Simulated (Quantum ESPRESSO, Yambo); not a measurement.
Related calculations, starting from SnO2 (Cassiterite).

```cif
data_structure
_symmetry_space_group_name_H-M 'P 1'
_symmetry_Int_Tables_number 1
_cell_length_a 4.7380
_cell_length_b 4.7380
_cell_length_c 3.1865
_cell_angle_alpha 90.000
_cell_angle_beta 90.000
_cell_angle_gamma 90.000
_cell_volume 71.53
loop_
_atom_site_label
_atom_site_type_symbol
_atom_site_fract_x
_atom_site_fract_y
_atom_site_fract_z
_atom_site_occupancy
Sn1 Sn 0.00000 0.00000 0.00000 1
Sn2 Sn 0.50000 0.50000 0.50000 1
O3 O 0.30710 0.30710 0.00000 1
O4 O 0.19290 0.80710 0.50000 1
O5 O 0.69290 0.69290 0.00000 1
O6 O 0.80710 0.19290 0.50000 1
```

The cell and positions come from the Crystallography Open Database and are kept as given unless a step says otherwise.

G0W0 on PBE (4×4×4 mesh, Godby-Needs plasmon pole) with the screening cutoff raised and the other setting held. Program: Yambo 5.3.0.

```csv
run,1000 × cutoff^(−3/2) (eV^(−3/2)),G0W0 gap (eV)
"109 bands, screening to 306.1 eV",0.1867,2.801
"109 bands, screening to 244.9 eV",0.2609,2.793
"109 bands, screening to 95.2 eV",1.077,2.723
"109 bands, screening to 61.2 eV",2.089,2.670
```

Fit the values against 1000 × cutoff^(−3/2) by a straight line and predict the withheld run, 109 bands, screening to 197.3 eV (1000 × cutoff^(−3/2) = 0.3608). How good is the prediction?

Least squares: the means are x = 0.9032 and y = 2.747 eV; Σ(x − x̄)(y − ȳ) = -0.1632 and Σ(x − x̄)² = 2.361, so the slope is -0.06912.

G0W0: 2.809 −0.0691 x eV, with an r.m.s. residual of 0.007 eV. It predicts 2.784 eV; the run gave 2.782 eV, a miss of −0.002 eV, 2 % of the range of the series. The prediction is good.

An intercept here is a limit in this one setting alone. Bands and cutoff are coupled, so one setting never gives the basis limit.

Limits: not at the basis limit; no spin-orbit coupling; coarse k mesh.

Measured cost of this study's runs, whether or not they are used above (PBE, SnO2, 6 atoms, cutoff 84 Ry), on shared hosts:

| program | run | k-mesh | bands | hardware | wall time |
| --- | --- | --- | --- | --- | --- |
| Quantum ESPRESSO's pw.x | SCF | 4×4×6 | – | 8 MPI ranks of Arm Neoverse V2 | 20 s |
| Quantum ESPRESSO's pw.x | states at fixed density | 4×4×4 | 332 | 8 MPI ranks of Arm Neoverse V2 | 92 s |

Each time is that of one step. Some steps read the files of earlier runs, which need not all be listed here.

[Paths, hosts, dates, memory and timing lines, banners, echoed tables and standing remarks are left out of the program output.]

[Logs are printed without paths, hosts, clocks, repeated set-up lines and the standing remarks that a program may print on its own settings, such as how far it seeks lower states.]

[Runs of the session that timed out or met a known fault of the program may be left out.]

[Hosts, paths, dates, database ids (printed as entryN), source tags and the programs' standing remarks are cut or masked in the printed files.]

[This study's Quantum ESPRESSO runs used version 7.5.]
